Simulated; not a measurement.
**Collinear magnetic orders of Nickel**

Wanted: the moments of Nickel and the energy of each order that was tried.

Main program and level: unnamed code; PBEsol; plane-wave spin-polarised DFT, collinear, PAW, self-consistent single point; PAW set soft_1.

## Step 1: The starting structure

The structure is cubic, space group Fm-3m (No. 225). Conventional cell: a = 3.524 Å, b = 3.524 Å, c = 3.524 Å, α = 90.00°, β = 90.00°, γ = 90.00°. Ni has 12 Ni at 2.49 Å nearest.

## Step 2: Run 1 (ferro +)

The first start has every moment pointing the same way.

Input file input.yaml:

```yaml
crystal:
  lattice:
    - [0.0, 1.761935, 1.761935]
    - [1.761935, 0.0, 1.761935]
    - [1.761935, 1.761935, 0.0]
  atoms:
    - { symbol: Ni, position: [0.0, 0.0, 0.0], spin: 1.0 }
magnetization:
  spin_polarized: true
kpoints:
  mp_grid: { grid: [20, 20, 20] }
hamiltonian:
  xc: pbesol
  pseudopotentials: { kind: paw, paw: { folder: soft_1 }, xc_functional: pbe }
scf:
  occupations: { method: fermi_dirac, width: 0.1 }
  lower_state_search: "off"
checkpoint:
  write: ground.run
  compress: false
  write_wavefunctions: false
  write_every: 100000
output:
  write_density: true
  write_potential: true
  elf: true
  volumetric_format: npy
```

The run is started by

```bash
> dft run input.yaml --threads 4 --pin off --max-ram 8192MiB --backend cpu --events-out ev --progress --plain --runs-dir out
```

Numbers of over 12 decimals in the logs are rounded to 6 here.

Output:

```text
Engine: dft, x86_64-unknown-linux-gnu
Pseudopotentials: kind: paw
Pseudopotential: Ni, paw, valence charge 18, recommended cutoff 420 eV (normal), soft_1/Ni.paw
Functional definition: PBEsol
  exchange = pbesol_x
  correlation = pbesol_c
Crystal: 1 atoms, lattice volume = 10.940 Å³
Basis set: ecut = 420 eV, 181 PW (Γ)
Bands: 14, of which v1, the nominal top of the filled ones, is band 9 counted from 1 (8 counted from 0)
Symmetry: 48 space group operations
Space group: Fm-3m (ITA 225), of the structure as read, at distance tolerance 2.2e-5 Å
Magnetic group: BNS 225.116 (UNI 1618), of the structure as read, at distance tolerance 2.2e-5 Å
k-points: 256 of 8000
Non-local potential: Ni, projectors of the file, l = 0: 3, l = 1: 2, l = 2: 3, l = 3: 1
PAW form: soft (Blöchl's): semilocal exchange-correlation on the pseudo side does not see the compensation charge
PAW frozen core: Ni, regenerated for the run's functional, and the local potential with it (the file was generated under x = pbe(κ = 0.804, μ = 0.219515), c = pbe(β = 0.066725))
PAW one-centre angular grid: Ni, 590 points (default); XC on 64 Gauss nodes
Initial density: superposition of atomic densities (chi_scale 0.1, normalization cell)
Starting moments: Σ|m| = 1 μB on 1 of 1 site
Initial wavefunctions: pseudopotential atomic-orbital guess
Functional: x = pbesol(κ = 0.804, μ = 0.123457), c = pbesol(β = 0.046)
iter 1 solved again at ethr=3.56e-5 eV; its pass at ethr=3.10e-3 eV (dr2=6.40e-3 eV) is discarded
SCF iter   1: F=—  HF=-5804.978565 eV  |F-HF|=—  |Δ(HF+E_count)|=         —  Δρ=2.71e-2 (↑2.71e-2 ↓2.23e-2)  dr2=6.41e-3  dr2_m=5.53e-2  M=0.699 μB ∫|m|=0.739 μB  β_m=0.30  ethr=3.56e-5  ⟨swp⟩=1.0  Hψ=42925  notcnv=0
preconditioner: auto → none  [metal: Δε(μ)=0.001 eV  Ē_g=16.584 eV  σ=0.100 eV  W_gap=0.00  n_scr=0 (ndim 8)  ℏωp=35.5 eV  f_vac=0.000  D(μ)=1.69/eV (n_scr^D=26)]
SCF iter   2: F=—  HF=-5804.980476 eV  |F-HF|=—  |Δ(HF+E_count)|=   1.91e-3  Δρ=1.92e-2 (↑1.88e-2 ↓1.92e-2)  dr2=1.64e-3  dr2_m=3.39e-2  M=0.680 μB ∫|m|=0.730 μB  β_m=0.30  ethr=3.56e-5  ⟨swp⟩=1.8  Hψ=9825  notcnv=0
SCF iter   3: F=—  HF=-5804.981665 eV  |F-HF|=—  |Δ(HF+E_count)|=   1.19e-3  Δρ=1.48e-2 (↑1.48e-2 ↓1.37e-2)  dr2=7.89e-4  dr2_m=1.94e-2  M=0.669 μB ∫|m|=0.727 μB  β_m=0.30  ethr=9.09e-6  ⟨swp⟩=2.4  Hψ=11334  notcnv=0
SCF iter   4: F=—  HF=-5804.982993 eV  |F-HF|=—  |Δ(HF+E_count)|=   1.33e-3  Δρ=1.18e-2 (↑9.82e-3 ↓1.18e-2)  dr2=4.28e-4  dr2_m=1.17e-2  M=0.658 μB ∫|m|=0.723 μB  β_m=0.30  ethr=4.38e-6  ⟨swp⟩=2.0  Hψ=12247  notcnv=0
SCF iter   5: F=—  HF=-5804.985405 eV  |F-HF|=—  |Δ(HF+E_count)|=   2.41e-3  Δρ=8.99e-3 (↑7.54e-3 ↓8.99e-3)  dr2=1.97e-4  dr2_m=6.82e-3  M=0.651 μB ∫|m|=0.720 μB  β_m=0.30  ethr=2.38e-6  ⟨swp⟩=1.0  Hψ=7315  notcnv=0
SCF iter   6: F=—  HF=-5804.986778 eV  |F-HF|=—  |Δ(HF+E_count)|=   1.37e-3  Δρ=6.51e-3 (↑6.03e-3 ↓6.51e-3)  dr2=1.91e-5  dr2_m=3.94e-3  M=0.646 μB ∫|m|=0.719 μB  β_m=0.30  ethr=1.09e-6  ⟨swp⟩=1.0  Hψ=7192  notcnv=0
SCF iter   7: F=—  HF=-5804.987533 eV  |F-HF|=—  |Δ(HF+E_count)|=   7.55e-4  Δρ=5.03e-3 (↑4.60e-3 ↓5.03e-3)  dr2=1.44e-5  dr2_m=2.32e-3  M=0.642 μB ∫|m|=0.717 μB  β_m=0.30  ethr=1.06e-7  ⟨swp⟩=2.8  Hψ=12360  notcnv=0
SCF iter   8: F=—  HF=-5804.987964 eV  |F-HF|=—  |Δ(HF+E_count)|=   4.30e-4  Δρ=3.76e-3 (↑3.61e-3 ↓3.76e-3)  dr2=1.75e-6  dr2_m=1.36e-3  M=0.639 μB ∫|m|=0.716 μB  β_m=0.30  ethr=7.99e-8  ⟨swp⟩=2.5  Hψ=10610  notcnv=0
Mixer restart at iter 8: flushing history
spin-set hold released at iteration 8 (site moments contracting): the magnetisation degrees of freedom join the quasi-Newton model from the next iteration; the mixer history was flushed
SCF iter   9: F=—  HF=-5804.988205 eV  |F-HF|=—  |Δ(HF+E_count)|=   2.42e-4  Δρ=2.88e-3 (↑2.79e-3 ↓2.88e-3)  dr2=7.85e-7  dr2_m=8.07e-4  M=0.637 μB ∫|m|=0.715 μB  β_m=0.65  ethr=9.73e-9  ⟨swp⟩=2.0  Hψ=11661  notcnv=0
SCF iter  10: F=—  HF=-5804.988524 eV  |F-HF|=—  |Δ(HF+E_count)|=   3.18e-4  Δρ=2.96e-4 (↑5.43e-5 ↓2.96e-4)  dr2=5.88e-6  dr2_m=1.93e-6  M=0.629 μB ∫|m|=0.711 μB  β_m=0.76  ethr=4.36e-9  ⟨swp⟩=2.4  Hψ=12709  notcnv=0
SCF iter  11: F=—  HF=-5804.988533 eV  |F-HF|=—  |Δ(HF+E_count)|=   9.09e-6  Δρ=4.49e-4 (↑4.27e-4 ↓4.49e-4)  dr2=4.37e-5  dr2_m=1.68e-7  M=0.630 μB ∫|m|=0.711 μB  β_m=0.53  ethr=4.36e-9  ⟨swp⟩=2.4  Hψ=12577  notcnv=0  recentre
SCF iter  12: F=—  HF=-5804.988524 eV  |F-HF|=—  |Δ(HF+E_count)|=   9.04e-6  Δρ=1.26e-4 (↑2.37e-5 ↓1.26e-4)  dr2=9.87e-7  dr2_m=3.96e-7  M=0.629 μB ∫|m|=0.711 μB  β_m=0.72  ethr=4.36e-9  ⟨swp⟩=2.1  Hψ=12158  notcnv=0
iter 13 did not close the SCF: its close was put off for a magnetic moment that had not settled (scf_convergence_deferred on its scf_iter line)
SCF iter  13: F=-5804.988524 eV  HF=-5804.988524 eV  |F-HF|=9.63e-10  |Δ(HF+E_count)|=   1.43e-7  Δρ=2.41e-5 (↑9.07e-6 ↓2.41e-5)  dr2=1.52e-8  dr2_m=2.66e-8  M=0.629 μB ∫|m|=0.711 μB  β_m=0.86  ethr=5.56e-10  ⟨swp⟩=2.0  Hψ=21143  notcnv=0
SCF iter  14: F=-5804.988524 eV  HF=-5804.988524 eV  |F-HF|=6.44e-10  |Δ(HF+E_count)|=   2.21e-8  Δρ=2.31e-6 (↑2.31e-6 ↓1.52e-6)  dr2=5.07e-10  dr2_m=1.32e-10  M=0.629 μB ∫|m|=0.710 μB  ethr=8.46e-11  ⟨swp⟩=1.0  Hψ=20037  notcnv=0
SCF 1 converged in 14 iterations: F = -5804.988524 eV  dr2 = 5.07e-10
  greatest PAW one-centre occupation: 1.001 electrons in one spin orbital (limit 2), on the Ni atom at site 0 (counted from 0), in its partial waves of l = 1
SCF converged after 14 iterations
Magnetization: 0.6293 μB (9.3147 up, 8.6853 down)
Absolute magnetization: 0.7115 μB (∫|ρ↑−ρ↓|, with the PAW one-centre terms)
Spin contamination: 0.0061 ħ² per cell (⟨S²⟩ above its minimum at these occupations)
Per-site moments (μB) at R_I (Å): [(0.664475, 1.027848)]
Free energy (F): -5804.988524 eV
Harris-Foulkes:  -5804.988524 eV  (|F-HF|=6.44e-10)
Internal energy: -5804.934224 eV  (E = F + TS)
E sigma→0 (E₀):  -5804.961374 eV
Entropy (-TS):   -0.054300 eV (-54.300 meV/atom)
Fermi energy:    17.633553 eV
--- Per-component energies (eV) ---
  E_band       = -292.179408
  E_kinetic    = 339.182097
  E_local      = -2746.008684  (includes V_loc(G=0)·N_el)
  E_nonlocal   = -115.104617
  E_hartree    = 1485.214129
  E_xc         = -111.999487
  E_vxc        = -145.146488  (∫ρ·V_xc dr)
  E_paw        = -1621.314585  (= ΣΔE_a)
  E_vpaw       = -595.532788  (= ΣTr[D̂ρ^β])
  E_aug_tail   = 0.001078  (compensation charges beyond the density's cutoff)
  E_ewald      = -3035.101444
  E_core_change = 0.197289  (= ΣΔE_core)
  E_smearing   = -0.054300  (= −TS)
  E_closure    = 0.000000  (closes the sum)
  Σ components = -5804.988524   (vs F -5804.988524, Δ=0.00e0)
--- Band table (eV; the first three rows and the last of 512) ---
  k-point 0 ↑: bands = [... 5 lower, 15.2113, 15.2113, 15.2113, 16.3732, 16.3732, 41.0535, 44.9205, 44.9205, ... 1 higher]
  k-point 1 ↑: bands = [... 5 lower, 15.1856, 15.2336, 15.2336, 16.3637, 16.3637, 40.7524, 43.5312, 44.6427, ... 1 higher]
  k-point 2 ↑: bands = [... 5 lower, 15.1145, 15.2938, 15.2938, 16.3415, 16.3415, 39.2965, 42.3280, 44.0944, ... 1 higher]
  k-point 255 ↓: bands = [... 5 lower, 15.1407, 15.1407, 16.9098, 18.0215, 25.4230, 25.4230, 27.6774, 28.6774, ... 1 higher]
```

It took 7.3 s on 4 threads of AMD EPYC 9R14 (Zen 4), shared host; peak memory 0.37 GiB; 6.5 s of CPU time.

Site moment by atom:

| atom | site moment (μB) |
| --- | --- |
| Ni1 | 0.664 |

The run ends ferromagnetic, with moments up to 0.664 μB.

Spin density in the ac plane of the conventional cell at fractional y = 0.000, with atoms of Ni within 0.2 Å of it.

Ten even steps from '_' (0.0 e/Å³) to '@' (2.5 e/Å³), each cell a mean:
```
**--____________________..==
....______________________..
____________________________
____________________________
____________________________
__________..--==::__________
__________..**@@==__________
__________..==**--__________
____________......__________
____________________________
____________________________
____________________________
==::____________________..--
@@==____________________..**
```
Columns run along a (3.5 Å), rows up along c (3.5 Å), edges of the conventional cell, whose origin can differ from the input's. Atoms in or near the plane, at fractional coordinates: Ni at (0.00, 0.00), Ni at (0.50, 0.50).

Valence density in the ac plane of the conventional cell at fractional y = 0.000, with atoms of Ni within 0.2 Å of it. It is the smooth field of the valence electrons, not physical close to the nuclei.

Values in e/Å³, 14 rows by 14 columns, each cell a mean:
```
37 20  4  1  0  0  0  0  0  0  0  2  9 27
12  7  2  1  0  0  0  0  0  0  0  1  3  9
 2  1  1  0  0  0  0  0  0  0  0  0  1  2
 1  0  0  0  0  1  1  1  1  1  0  0  0  0
 0  0  0  0  1  2  4  6  4  1  1  0  0  0
 0  0  0  0  1  7 20 28 15  4  1  0  0  0
 0  0  0  1  2 12 37 54 28  6  1  0  0  0
 0  0  0  0  2  9 27 37 20  4  1  0  0  0
 0  0  0  0  1  3  9 12  7  2  1  0  0  0
 0  0  0  0  0  1  2  2  1  1  0  0  0  0
 1  1  1  0  0  0  0  1  0  0  0  0  1  1
 6  4  1  1  0  0  0  0  0  0  0  1  2  4
28 15  4  1  0  0  0  0  0  0  0  1  7 20
54 28  6  1  0  0  0  0  0  0  1  2 12 37
```
Columns run along a (3.5 Å), rows up along c (3.5 Å), edges of the conventional cell, whose origin can differ from the input's. Atoms in or near the plane, at fractional coordinates: Ni at (0.00, 0.00), Ni at (0.50, 0.50).

ELF in the ac plane of the conventional cell at fractional y = 0.000, with atoms of Ni within 0.2 Å of it. It is the smooth field of the valence electrons, not physical close to the nuclei.

Ten even steps from '_' (0.17) to '@' (0.95), each cell a mean:
```
@@**::__________________==##
==--____________________..==
____________________________
____________________________
____________::::..__________
__________--**%%++..________
__________==@@@@%%::________
__________==##@@**::________
__________..====--__________
____________________________
____________________________
::..______________________::
%%++..__________________--**
@@%%::__________________==@@
```
Columns run along a (3.5 Å), rows up along c (3.5 Å), edges of the conventional cell, whose origin can differ from the input's. Atoms in or near the plane, at fractional coordinates: Ni at (0.00, 0.00), Ni at (0.50, 0.50).

## Step 3: Start 2: antiferro q=(0,1/2,1/2) +−

Wavevectors q are in fractions of the reciprocal vectors of the first cell as typed.

Opposed moments come next; the k mesh has the same density, so that energies compare.

The cell is doubled to 2 atoms to hold this order.

input.yaml, the sections that differ from step 2:

```yaml
crystal:
  lattice:
    - [0.0, 1.761935, 1.761935]
    - [3.52387, 0.0, 3.52387]
    - [3.52387, 1.761935, 1.761935]
  atoms:
    - { symbol: Ni, position: [0.0, 0.0, 0.0], spin: 1.0 }
    - { symbol: Ni, position: [0.0, 0.5, 0.0], spin: -1.0 }
kpoints:
  mp_grid: { grid: [20, 10, 20] }
# magnetization, hamiltonian, scf, checkpoint: as in step 2
# output: removed
```

Output:

```text
basis.fft_grid_basis auto: the FFT boxes are laid along the combinations [[1, 0, 0], [0, 1, -1], [-1, 0, 1]] of the cell's own vectors, 2.492, 2.492 and 3.524 Å long. The dense box has 18×18×24 points. Along the cell's own vectors, as sized, it would have 18×36×30, 2.50 times as many. basis.fft_grid_basis: typed keeps the cell's own vectors: state it where this run's energies or levels are differenced outside the engine with another run's, or held beside a run that keeps those vectors.
[...]
Crystal: 2 atoms, lattice volume = 21.879 Å³
Basis set: ecut = 420 eV, 403 PW (Γ), FFT grids on a1, a2−a3, −a1+a3
Bands: 23, of which v1, the nominal top of the filled ones, is band 18 counted from 1 (17 counted from 0)
Symmetry: 16 space group operations
[...]
k-points: 366 of 4000
[...]
Starting moments: Σ|m| = 2 μB on 2 of 2 sites
Starting magnetic order: antiferromagnet; a translation exchanges its spin sublattices: spin-degenerate at every k-point
[...]
SCF iter  19: F=-11609.909498 eV  HF=-11609.909498 eV  |F-HF|=3.09e-11  |Δ(HF+E_count)|=   1.45e-9  Δρ=4.37e-7 (↑4.37e-7 ↓4.37e-7)  dr2=6.34e-12  dr2_m=3.46e-11  M=0.000 μB ∫|m|=0.000 μB  ethr=8.24e-12  ⟨swp⟩=1.1  Hψ=22105  notcnv=0
WARN: the starting moments were not kept: the SCF closed with an absolute magnetisation of 1.5e-5 μB, where they sum to 2 μB in size (2 sites). That is at most 0.1 of that sum. Measured as dr2_m measures the in/out step, that magnetisation stands 2.7e-10 eV from none, at or under the dr2_threshold of 1.0e-7 eV: it is no larger than a step whose dr2_m would equal this threshold. The system may hold no moment; this SCF [...]
SCF 1 converged in 19 iterations: F = -11609.909498 eV  dr2 = 6.34e-12
[...]
SCF converged after 19 iterations
Magnetization: 0.0000 μB (18.0000 up, 18.0000 down)
Absolute magnetization: 0.0000 μB (∫|ρ↑−ρ↓|, with the PAW one-centre terms)
[...]
Per-site moments (μB) at R_I (Å): [(-6.744551620873772e-6, 1.027848), (6.744551620873772e-6, 1.027848)]
Free energy (F): -11609.909498 eV
[...]
Internal energy: -11609.733515 eV  (E = F + TS)
E sigma→0 (E₀):  -11609.821507 eV
Entropy (-TS):   -0.175982 eV (-87.991 meV/atom)
Fermi energy:    17.480114 eV
[...]
```

Run time: 3.5 s. Hardware: 4 threads; peak memory 0.55 GiB; 12 s of CPU time.

The site moment vanishes on all atoms.

The run ends non-magnetic by the rule used here (no moment over 0.15 μB; the largest is 0.000), 33.8 meV an atom above the first run in free energy.

## Step 4: Run 3 (antiferro q=(0,0,1/2) +−)

The density is converged from the given moments; the state reached depends on that start.

This order needs a doubled cell of 2 atoms.

This run holds the same structure in another cell (b 4.984 → 2.492 Å, c 4.316 → 4.984 Å, α 30.0 → 60.0°, β 54.7 → 60.0°).

input.yaml, the sections that differ from step 3:

```yaml
crystal:
  lattice:
    - [0.0, 1.761935, 1.761935]
    - [1.761935, 0.0, 1.761935]
    - [3.52387, 3.52387, 0.0]
  atoms:
    - { symbol: Ni, position: [0.0, 0.0, 0.0], spin: 1.0 }
    - { symbol: Ni, position: [0.0, 0.0, 0.5], spin: -1.0 }
kpoints:
  mp_grid: { grid: [20, 20, 10] }
# magnetization, hamiltonian, scf, checkpoint: as in step 3
```

Output:

```text
[...]
Crystal: 2 atoms, lattice volume = 21.879 Å³
Basis set: ecut = 420 eV, 391 PW (Γ)
Bands: 23, of which v1, the nominal top of the filled ones, is band 18 counted from 1 (17 counted from 0)
Symmetry: 12 space group operations
[...]
k-points: 396 of 4000
[...]
Starting moments: Σ|m| = 2 μB on 2 of 2 sites
[...]
SCF iter  20: F=-11609.909500 eV  HF=-11609.909500 eV  |F-HF|=7.64e-11  |Δ(HF+E_count)|=  2.64e-10  Δρ=4.63e-7 (↑4.63e-7 ↓4.63e-7)  dr2=8.47e-11  dr2_m=4.42e-12  M=0.000 μB ∫|m|=0.000 μB  ethr=1.00e-12  ⟨swp⟩=1.1  Hψ=24479  notcnv=0
[...]
SCF 1 converged in 20 iterations: F = -11609.909500 eV  dr2 = 8.47e-11
[...]
SCF converged after 20 iterations
Magnetization: 0.0000 μB (18.0000 up, 18.0000 down)
Absolute magnetization: 0.0000 μB (∫|ρ↑−ρ↓|, with the PAW one-centre terms)
[...]
Per-site moments (μB) at R_I (Å): [(-3.3903980982551473e-6, 1.027848), (3.3903980982551473e-6, 1.027848)]
Free energy (F): -11609.909500 eV
[...]
Internal energy: -11609.733517 eV  (E = F + TS)
E sigma→0 (E₀):  -11609.821509 eV
Entropy (-TS):   -0.175982 eV (-87.991 meV/atom)
Fermi energy:    17.480122 eV
[...]
```

The job ended after 3.9 s (4 threads; peak memory 0.56 GiB; 13 s of CPU time).

The site moment vanishes on all atoms.

The run ends non-magnetic by the rule used here (no moment over 0.15 μB; the largest is 0.000), 33.8 meV an atom above the first run in free energy.

## Step 5: The states side by side

Lowest of the starts tried; no proof of the ground state; «order kept» is no where a typed moment turned over or fell under 0.15 μB. Ranking, by row:

| typed order | final state | order kept | energy over the lowest (meV an atom) | energy (meV a magnetic atom) | largest moment (μB) | net moment (μB a cell) | atoms |
| --- | --- | --- | --- | --- | --- | --- | --- |
| ferro + | ferromagnetic | yes | 0 | 0 | 0.664 | 0.629 | 1 |
| antiferro q=(0,0,1/2) +- | non-magnetic | no | 33.77 | 33.77 | 0 | 0 | 2 |
| antiferro q=(0,1/2,1/2) +- | non-magnetic | no | 33.77 | 33.77 | 0 | 0 | 2 |

## Step 6: Summary of results

| Quantity | Value |
| --- | --- |
| lowest state found | ferromagnetic (typed ferro +) |
| largest site moment in that state | 0.664 μB |
| net moment a cell in that state | 0.63 μB |
| next state | non-magnetic, 33.8 meV a magnetic atom higher |

**Reading.** Of the runs that finished, the ferromagnetic state from the start «ferro +» lies lowest, with moments up to 0.664 μB, 34 meV a magnetic atom below the next, a non-magnetic state. That difference is the free energy gained by forming the moments at this smearing; at zero width it is larger. 2 of 3 starts lost or turned typed moments, so their energies belong to the state reached, not the one typed. These are free energies at a smearing of 0.1 eV.

Caveats: Only free energies at a smearing of 0.1 eV are compared; with states at the Fermi level the differences shift at zero width. Only the starts of this study were tried; further patterns, canted and longer-period orders are not in the ranking. The cell is a database entry; whether it is the phase that this substance takes at low temperature was not checked, so the results belong to this structure alone. The program's own search for lower states was off in the run that this rests on.

[Logs and program files are shortened in this print: banners, set-up blocks, solver, clock and traceback lines can be left out without a mark of their own.]

[Logs are printed without paths, hosts, clocks, repeated set-up lines and the standing remarks that a program may print on its own settings, such as how far it seeks lower states.]

[Hosts, paths, dates, database ids (printed as entryN), source tags and the programs' standing remarks are cut or masked in the printed files.]

[Where a cell is said to come from a database of computed structures, the database is the Materials Project.]
